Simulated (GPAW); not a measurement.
# Monolayer GeS: surface electronic structure

Wanted: the bands by layer, the work function or ionisation potential, and valence spectra of monolayer GeS.

Main program and level: GPAW 26.7.0; DFT, PBEsol, PAW datasets of GPAW, plane waves, scalar-relativistic.

### Step 1. The structure

The cell holds 4 atoms: 2 Ge and 2 S. Its edges and angles: a = 3.646 Å, b = 4.299 Å, c = 17.681 Å, α = 90.0°, β = 90.0°, γ = 90.0°. It derives from GeS. How the cell was made: sheets cut from a layered crystal; 1 sheet. Regions: L1, 2 atoms (1 S and 1 Ge); L2, 2 atoms (1 Ge and 1 S). Vacuum lies along c.

As a file:

```xyz
4
Lattice="3.6460 0.0000 0.0000 0.0000 4.2990 0.0000 0.0000 0.0000 17.6810" Properties=species:S:1:pos:R:3
Ge    2.7345    2.6985   10.1810
S     0.9115    4.2891    9.8834
S     2.7345    2.1396    7.7977
Ge    0.9115    0.5490    7.5000
```

### Step 2. Relaxing the atoms

The cut or typed positions aren't at rest, and spectra shift with geometry, so the relaxation comes first.

The input, run.py:

```python
import json
import numpy as np
from ase import Atoms
from ase.parallel import paropen
from gpaw import GPAW, PW, FermiDirac, Mixer, MixerDif, setup_paths
from ase.constraints import FixAtoms
from ase.optimize import BFGS

setup_paths.insert(0, '.')
atoms = Atoms(['Ge', 'S', 'S', 'Ge'],
              cell=[[3.646, 0.0, 0.0], [0.0, 4.299, 0.0], [0.0, 0.0, 17.68104]],
              scaled_positions=[[0.75, 0.6277, 0.575817], [0.25, 0.9977, 0.558982], [0.75, 0.4977, 0.441018], [0.25, 0.1277, 0.424183]],
              pbc=(True, True, True))
params = dict(mode=PW(420),
              xc='PBEsol',
              kpts={'size': (6, 6, 1), 'gamma': True},
              occupations=FermiDirac(0.02),
              nbands=-8,
              maxiter=200,
              txt='gs.txt',
              mixer=Mixer(0.05, 8, 80))
atoms.calc = calc = GPAW(**params)
opt = BFGS(atoms, trajectory='relax.traj', logfile='relax.log')
done = opt.run(fmax=0.03, steps=45)
atoms.get_potential_energy()
ef = calc.get_fermi_level()
nk, ns = len(calc.get_ibz_k_points()), calc.get_number_of_spins()
out = dict(free=atoms.get_potential_energy(force_consistent=True), ef=ef, nel=calc.get_number_of_electrons(), cell=atoms.cell[:], frac=atoms.get_scaled_positions(wrap=False),
           eig=[[calc.get_eigenvalues(k, s) for k in range(nk)] for s in range(ns)], forces=atoms.get_forces(apply_constraint=False), done=bool(done))
out['v'] = calc.get_electrostatic_potential().mean(axis=(0, 1))
with paropen('out.json', 'w') as f:
    json.dump(out, f, default=lambda a: a.tolist())
```

Launch:

```sh
$ gpaw-setup -f PBEsol Ge > setup.log
$ gpaw-setup -f PBEsol S > setup.log
$ OMP_NUM_THREADS=1 mpirun -n 4 gpaw python run.py > run.log
```

Numbers of over 12 decimals in the logs are rounded to 6 here.

Log:

```text
__  _  _
 | _ |_)|_||  |
 |__||  | ||/\| - 26.7.0

units:  Angstrom and eV
cores:  4
OpenMP: True

Versions:

Paths:

Git-hashes:

OMP_NUM_THREADS: 1

Environment variables:
  GPAW_CPUPY:          False
  GPAW_DEBUG:          False
  GPAW_MPI_BACKEND:    cgpaw
  GPAW_MPI_OPTIONS:    None
  GPAW_NO_C_EXTENSION: False
  GPAW_NO_GPU_MPI:     False
  GPAW_TRACE:          False
  GPAW_USE_GPUS:       False

Input parameters:
  mode=PW(ecut=420.0),
  kpts=MonkhorstPack(size=(6, 6, 1), gamma=True),
  maxiter=200,
  mixer=Pulay(name='pulay', nmaxold=8, beta=0.05, weight=80, sigma=0.015, g_ss=None),
  nbands=-8,
  occupations=Occupations(name='fermi-dirac', width=0.02, fixmagmom=False),
  xc=XC(name='PBEsol')

Diagonalizing LCAO Hamiltonian
Converting LCAO to pw mode
    .--------.
   /|        |
  / |        |
 *  |        |
 |  |        |
 |  |        |
 |  |        |
 |  |        |
 |  |        |
 |  |        |
 |  | S   Ge |
 |  |        |
 |  |        |
 |  |        |
 |  |    S   |
 |  Ge       |
 |  |        |
 |  |        |
 |  |        |
 |  |        |
 |  |        |
 |  |        |
 |  .--------.
 | /        /
 |/        /
 *--------*

Atoms  # Å, Bohr magnetons
|   | symbol |        x |        y |         z |    initial magnetic moments |
|---|--------|----------|----------|-----------|-----------------------------|
| 0 |     Ge | 2.734500 | 2.698482 | 10.181043 | ( 0.0000,  0.0000,  0.0000) |
| 1 |      S | 0.911500 | 4.289112 |  9.883383 | ( 0.0000,  0.0000,  0.0000) |
| 2 |      S | 2.734500 | 2.139612 |  7.797657 | ( 0.0000,  0.0000,  0.0000) |
| 3 |     Ge | 0.911500 | 0.548982 |  7.499997 | ( 0.0000,  0.0000,  0.0000) |

Unit cell  # Å
| periodic |        x |        y |         z |   lengths |    angles |
|----------|----------|----------|-----------|-----------|-----------|
|      yes | 3.646000 | 0.000000 |  0.000000 |  3.646000 | 90.000000 |
|      yes | 0.000000 | 4.299000 |  0.000000 |  4.299000 | 90.000000 |
|      yes | 0.000000 | 0.000000 | 17.681040 | 17.681040 | 90.000000 |

Number of symmetries: 1
Symmetry operations  # r_c * U_cc + t_c -> r_c
|   | kind |            matrix            |
|---|------|------------------------------|
| 0 |  E   |  1, 0, 0,  0, 1, 0,  0, 0, 1 |

BZ-sampling:
  Number of BZ points: 36
  Number of IBZ points: 20

  Monkhorst-Pack size: [6, 6, 1]
  Monkhorst-Pack shift: [0.083333, 0.083333, 0.0]

K-points  # in reciprocal-cell coordinates
|     |                                coordinates |     weight |
|-----|--------------------------------------------|------------|
|   0 | (  0.00000000,   0.00000000,   0.00000000) | 0.02777778 |
|   1 | (  0.00000000,   0.16666667,   0.00000000) | 0.05555556 |
|   2 | (  0.00000000,   0.33333333,   0.00000000) | 0.05555556 |
|   3 | (  0.00000000,   0.50000000,   0.00000000) | 0.02777778 |
|   4 | (  0.16666667,  -0.33333333,   0.00000000) | 0.05555556 |
|   5 | (  0.16666667,  -0.16666667,   0.00000000) | 0.05555556 |
|   6 | (  0.16666667,   0.00000000,   0.00000000) | 0.05555556 |
|   7 | (  0.16666667,   0.16666667,   0.00000000) | 0.05555556 |
|   8 | (  0.16666667,   0.33333333,   0.00000000) | 0.05555556 |
|   9 | (  0.16666667,   0.50000000,   0.00000000) | 0.05555556 |
| ... |                                            |            |
|  19 | (  0.50000000,   0.50000000,   0.00000000) | 0.02777778 |

Plane wave coefficients: 5450
Cutoff: 420.0 eV

Spin-components: 1 (collinear spins)
Bands:           18
Projectors:      20
Spin-degeneracy: 2
Datatype:        complex128

  Storage: CPU
  Wave functions: 31_248_000 bytes (7_812_000 per core)
  Projectors: 39_928_000 bytes (9_982_000 per core)

Parallelization:
  kpt:    4
  domain: 1
  band:   1

Density:
  Valence electrons: 20.0
  Components: 1
  Grid points: [18 21 84]
  Charge: 0.0  # |e|

Potential:
  Grid points: [18 21 84]

species:
  Ge:
    name:    Germanium
    Z:       32.0
    valence: 4
    core:    28
    charge:  0.0  # [|e|]
    compensation charges:
      type: gauss
      rc: 0.32  # [Å]
      lmax: 2
    cutoffs:
      filter: 1.77  # [Å]
      core: 3.42  # [Å]
    projectors
    | kind |    occ | energy [eV] | rcut [Å] |
    |------|--------|-------------|----------|
    |   4s |  2.000 |     -11.738 |    1.005 |
    |   4p |  2.000 |      -3.898 |    1.005 |
    |    s |        |      15.473 |    1.005 |
    |    p |        |      23.314 |    1.005 |
    |    d |        |       0.000 |    1.005 |

    Using partial waves for Ge as LCAO basis

  S:
    name:    Sulfur
    Z:       16.0
    valence: 6
    core:    10
    charge:  0.0  # [|e|]
    compensation charges:
      type: gauss
      rc: 0.24  # [Å]
      lmax: 2
    cutoffs:
      filter: 1.77  # [Å]
      core: 1.66  # [Å]
    projectors
    | kind |    occ | energy [eV] | rcut [Å] |
    |------|--------|-------------|----------|
    |   3s |  2.000 |     -17.192 |    0.974 |
    |   3p |  4.000 |      -6.978 |    0.979 |
    |    s |        |      10.020 |    0.974 |
    |    p |        |      20.234 |    0.979 |
    |    d |        |       0.000 |    0.900 |

    Using partial waves for S as LCAO basis

Reference energy: -135791.918536  # eV

eigensolver:
  PPCG
  Converge bands: occupied
  niter=2

density mixing:
  Pulay-Mixer
  Linear mixing parameters: 0.05
  Old densities: 8
  Fourier metric: weight=80, sigma=0.015

occupation numbers:
  Fermi-Dirac:
    width: 0.0200  # eV

poisson solver:
  ecut: 3360.0  # eV

xc functional:
  name: PBEsol with 2 nearest neighbor stencil

Initialization done in: 0.657 s

convergence criteria:
- Maximum [total energy] change in last 3 cyles: 0.0005 eV / valence electron
- Maximum integral of absolute [dens]ity change: 0.0001 electrons / valence electron
- Maximum integral of absolute [eigenst]ate change: 4e-08 eV^2 / valence electron
maximum number of iterations: 200

SCF iterations
|iter     |     time |      energy | eigst |  dens |
|---------|----------|-------------|-------|-------|
|iter:   1|       0s |  -19.783588 | -0.24 |       |
|iter:   2|       1s |  -19.712220 | -1.74 | -0.98 |
|iter:   3|       1s |  -19.426997 | -2.03 | -1.03 |
|iter:   4|       2s |  -19.419565 | -3.19 | -1.31 |
|iter:   5|       3s |  -19.397399 | -2.85 | -1.37 |
|iter:   6|       3s |  -19.406403 | -3.11 | -1.97 |
|iter:   7|       4s |  -19.394500 | -3.23 | -1.89 |
|iter:   8|       5s |  -19.394559 | -4.79 | -2.53 |
|iter:   9|       6s |  -19.394480c| -4.64 | -2.50 |
|iter:  10|       6s |  -19.394271c| -4.85 | -2.75 |
|iter:  11|       7s |  -19.394275c| -6.25 | -3.34 |
[...]
SCF loop duration: 5.812 s (0.646 s/step)
Energy contributions relative to reference atoms: (reference = -135791.918536)

Energy contributions:
  Kinetic:          24.283541
  Coulomb:         -25.182658
  Zero:              0.079776
  External:          0.000000
  Xc:              -18.608847
  Entropy:          -0.000000
  Spinorbit:         0.000000
  ----------------------------
  Free energy:     -19.428189
  Extrapolated:    -19.428189

dipole moment: (0.000357, -18.643325, 0.001758)  # |e|*Ang

Fermi level: -0.695
Eigenvalues  # (at kpt = [0.000, 0.000, 0.000])
| band index |      eig [eV] | occ [0-2] |
|------------|---------------|-----------|
[...]
|        ... |               |           |
[...]
Gap: 1.573 eV
Transition (v -> c):
  (s=0, k=2, n=9, [0.00, 0.33, 0.00]) -> (s=0, k=12, n=10, [0.33, 0.00, 0.00])
Direct/indirect transitions are different
Direct gap: 1.875 eV
Transition at: (s=0, k=0, n=9, [0.00, 0.00, 0.00])

Forces  # eV/Ang
|        x |        y |        z |
|----------|----------|----------|
[...]
Force computation time: 0.089  # s
    .--------.
   /|        |
  / |        |
 *  |        |
[...]
|  |     Ge |
[...]
| S|        |
 |  |    S   |
 |  Ge       |
[...]
|  .--------.
 | /        /
 |/        /
 *--------*

Atoms  # Å, Bohr magnetons
|   | symbol |        x |        y |         z |    initial magnetic moments |
|---|--------|----------|----------|-----------|-----------------------------|
| 0 |     Ge | 2.734500 | 2.663503 | 10.085167 | ( 0.0000,  0.0000,  0.0000) |
| 1 |      S | 0.911500 | 4.324688 |  9.934636 | ( 0.0000,  0.0000,  0.0000) |
| 2 |      S | 2.734500 | 2.175178 |  7.747076 | ( 0.0000,  0.0000,  0.0000) |
| 3 |     Ge | 0.911500 | 0.513984 |  7.596491 | ( 0.0000,  0.0000,  0.0000) |

Unit cell  # Å
| periodic |        x |        y |         z |   lengths |    angles |
|----------|----------|----------|-----------|-----------|-----------|
|      yes | 3.646000 | 0.000000 |  0.000000 |  3.646000 | 90.000000 |
|      yes | 0.000000 | 4.299000 |  0.000000 |  4.299000 | 90.000000 |
|      yes | 0.000000 | 0.000000 | 17.681040 | 17.681040 | 90.000000 |

Initialization done in: 0.170 s

convergence criteria:
- Maximum [total energy] change in last 3 cyles: 0.0005 eV / valence electron
- Maximum integral of absolute [dens]ity change: 0.0001 electrons / valence electron
- Maximum integral of absolute [eigenst]ate change: 4e-08 eV^2 / valence electron
maximum number of iterations: 200

SCF iterations
|iter     |     time |      energy | eigst |  dens |
|---------|----------|-------------|-------|-------|
|iter:   1|      62s |  -19.428510c| -3.75 |       |
[...]
|iter:   4|      64s |  -19.428389c| -6.86 | -3.46 |
|iter:   5|      64s |  -19.428384c| -6.58 | -3.48 |
|iter:   6|      65s |  -19.428383c| -7.17 | -3.87 |
|iter:   7|      66s |  -19.428383c| -7.52c| -4.09c|

Converged in 7 steps
SCF loop duration: 4.219 s (0.603 s/step)
Energy contributions relative to reference atoms: (reference = -135791.918536)

Energy contributions:
  Kinetic:          24.365019
  Coulomb:         -25.251353
  Zero:              0.079798
  External:          0.000000
  Xc:              -18.621848
  Entropy:          -0.000000
  Spinorbit:         0.000000
  ----------------------------
  Free energy:     -19.428383
  Extrapolated:    -19.428383

dipole moment: (0.000496, -18.634770, 0.002383)  # |e|*Ang

Fermi level: -0.715
Eigenvalues  # (at kpt = [0.000, 0.000, 0.000])
| band index |      eig [eV] | occ [0-2] |
|------------|---------------|-----------|
[...]
|        ... |               |           |
[...]
Gap: 1.559 eV
Transition (v -> c):
  (s=0, k=2, n=9, [0.00, 0.33, 0.00]) -> (s=0, k=12, n=10, [0.33, 0.00, 0.00])
Direct/indirect transitions are different
Direct gap: 1.915 eV
Transition at: (s=0, k=0, n=9, [0.00, 0.00, 0.00])

Forces  # eV/Ang
|        x |        y |        z |
|----------|----------|----------|
| -0.00000 |  0.02988 | -0.01030 |  # Ge   0
|  0.00000 | -0.03088 |  0.01303 |  # S    1
|  0.00000 | -0.03096 | -0.01308 |  # S    2
| -0.00000 |  0.02992 |  0.01142 |  # Ge   3

Force computation time: 0.091  # s
    .--------.
   /|        |
  / |        |
 *  |        |
[...]
|  |        |
 |  |     Ge |
 |  |        |
 | S|        |
 |  |    S   |
 |  Ge       |
 |  |        |
 |  |        |
 |  |        |
 |  |        |
 |  |        |
 |  |        |
 |  .--------.
 | /        /
 |/        /
 *--------*

Atoms  # Å, Bohr magnetons
|   | symbol |        x |        y |         z |    initial magnetic moments |
|---|--------|----------|----------|-----------|-----------------------------|
| 0 |     Ge | 2.734500 | 2.662784 | 10.079881 | ( 0.0000,  0.0000,  0.0000) |
| 1 |      S | 0.911500 | 4.325441 |  9.941395 | ( 0.0000,  0.0000,  0.0000) |
| 2 |      S | 2.734500 | 2.175927 |  7.740360 | ( 0.0000,  0.0000,  0.0000) |
| 3 |     Ge | 0.911500 | 0.513265 |  7.601848 | ( 0.0000,  0.0000,  0.0000) |

Unit cell  # Å
| periodic |        x |        y |         z |   lengths |    angles |
|----------|----------|----------|-----------|-----------|-----------|
|      yes | 3.646000 | 0.000000 |  0.000000 |  3.646000 | 90.000000 |
|      yes | 0.000000 | 4.299000 |  0.000000 |  4.299000 | 90.000000 |
|      yes | 0.000000 | 0.000000 | 17.681040 | 17.681040 | 90.000000 |

Initialization done in: 0.170 s

convergence criteria:
- Maximum [total energy] change in last 3 cyles: 0.0005 eV / valence electron
- Maximum integral of absolute [dens]ity change: 0.0001 electrons / valence electron
- Maximum integral of absolute [eigenst]ate change: 4e-08 eV^2 / valence electron
maximum number of iterations: 200

SCF iterations
|iter     |     time |      energy | eigst |  dens |
|---------|----------|-------------|-------|-------|
|iter:   1|      66s |  -19.428749c| -3.71 |       |
|iter:   2|      67s |  -19.428665c| -5.33 | -2.77 |
|iter:   3|      68s |  -19.428429c| -4.85 | -2.84 |
|iter:   4|      68s |  -19.428429c| -6.49 | -3.38 |
|iter:   5|      69s |  -19.428418c| -6.56 | -3.40 |
|iter:   6|      70s |  -19.428417c| -6.87 | -3.76 |
|iter:   7|      70s |  -19.428416c| -7.63c| -4.00 |
|iter:   8|      71s |  -19.428416c| -7.54c| -4.11c|

Converged in 8 steps
SCF loop duration: 4.892 s (0.612 s/step)
Energy contributions relative to reference atoms: (reference = -135791.918536)

Energy contributions:
  Kinetic:          24.318610
  Coulomb:         -25.217082
  Zero:              0.080154
  External:          0.000000
  Xc:              -18.610098
  Entropy:          -0.000000
  Spinorbit:         0.000000
  ----------------------------
  Free energy:     -19.428416
  Extrapolated:    -19.428416

dipole moment: (0.000459, -18.633057, 0.002225)  # |e|*Ang

Fermi level: -0.735
Eigenvalues  # (at kpt = [0.000, 0.000, 0.000])
| band index |      eig [eV] | occ [0-2] |
|------------|---------------|-----------|
[...]
|        ... |               |           |
[...]
|         10 |        -0.086 |     0.000 |
|         11 |         0.977 |     0.000 |
|         12 |         1.816 |     0.000 |
|         13 |         2.554 |     0.000 |
|         14 |         2.677 |     0.000 |
|         15 |         3.320 |     0.000 |
|         16 |         3.476 |     0.000 |
|         17 |         4.560 |     0.000 |

Gap: 1.553 eV
Transition (v -> c):
  (s=0, k=2, n=9, [0.00, 0.33, 0.00]) -> (s=0, k=12, n=10, [0.33, 0.00, 0.00])
Direct/indirect transitions are different
Direct gap: 1.950 eV
Transition at: (s=0, k=0, n=9, [0.00, 0.00, 0.00])

Forces  # eV/Ang
|        x |        y |        z |
|----------|----------|----------|
| -0.00000 |  0.02271 | -0.00540 |  # Ge   0
|  0.00000 | -0.02444 |  0.00280 |  # S    1
|  0.00000 | -0.02449 | -0.00299 |  # S    2
| -0.00000 |  0.02278 |  0.00566 |  # Ge   3

Force computation time: 0.091  # s
```

Run time: 73 s. Hardware: 4 MPI ranks of Arm Neoverse V2, shared host; 4.9 min of CPU time.

The steps of the relaxation:

| step | energy less that of the first step (eV) | largest force (eV/Å) |
| --- | --- | --- |
| 1 | 0.0000 | 0.3670 |
| 2 | -0.0050 | 0.3305 |
| 3 | -0.0200 | 0.2147 |
| 4 | -0.0223 | 0.1087 |
| 5 | -0.0228 | 0.1043 |
| 6 | 0.0375 | 0.5808 |
| 7 | -0.0296 | 0.1467 |
| 8 | -0.0305 | 0.1338 |
| 9 | -0.0339 | 0.0432 |
| 10 | -0.0341 | 0.0336 |
| 11 | -0.0341 | 0.0247 |

The atoms that moved most (Å):

```
atom     dx      dy      dz  length
 Ge4  0.000  -0.036   0.102   0.108
 Ge1  0.000  -0.036  -0.101   0.107
  S2  0.000   0.036   0.058   0.068
  S3  0.000   0.036  -0.057   0.068
```

The relaxed structure:

```xyz
4
Lattice="3.6460 0.0000 0.0000 0.0000 4.2990 0.0000 0.0000 0.0000 17.6810" Properties=species:S:1:pos:R:3
Ge    2.7345    2.6628   10.0799
S     0.9115    4.3254    9.9414
S     2.7345    2.1759    7.7404
Ge    0.9115    0.5133    7.6018
```

A gap read on the k-mesh alone can miss the band edges.

Numbers from this step:

```yaml
free_energy: -19.43 eV
fermi_energy: -0.7346 eV
gap_on_the_k_mesh: 1.553 eV
ionisation_potential_upper_face: 4.965 eV
upper_vacuum_level_less_the_lowest_empty_level_kohn_sham_affinity: 3.412 eV
ionisation_potential_lower_face: 4.965 eV
```

The relaxation ends 8.5 meV an atom lower, with a reported largest force of 0.025 eV/Å.

(Part 1 of 3 ends here.)

[Logs are printed without paths, hosts, clocks, repeated set-up lines and the standing remarks that a program may print on its own settings, such as how far it seeks lower states.]

[Hosts, paths, dates, database ids (printed as entryN), source tags and the programs' standing remarks are cut or masked in the printed files.]

[Maps of the electrostatic potential energy from the unnamed code leave out the sawtooth potential of an applied field or a dipole correction, so their vacuum need not be flat; work functions include it.]
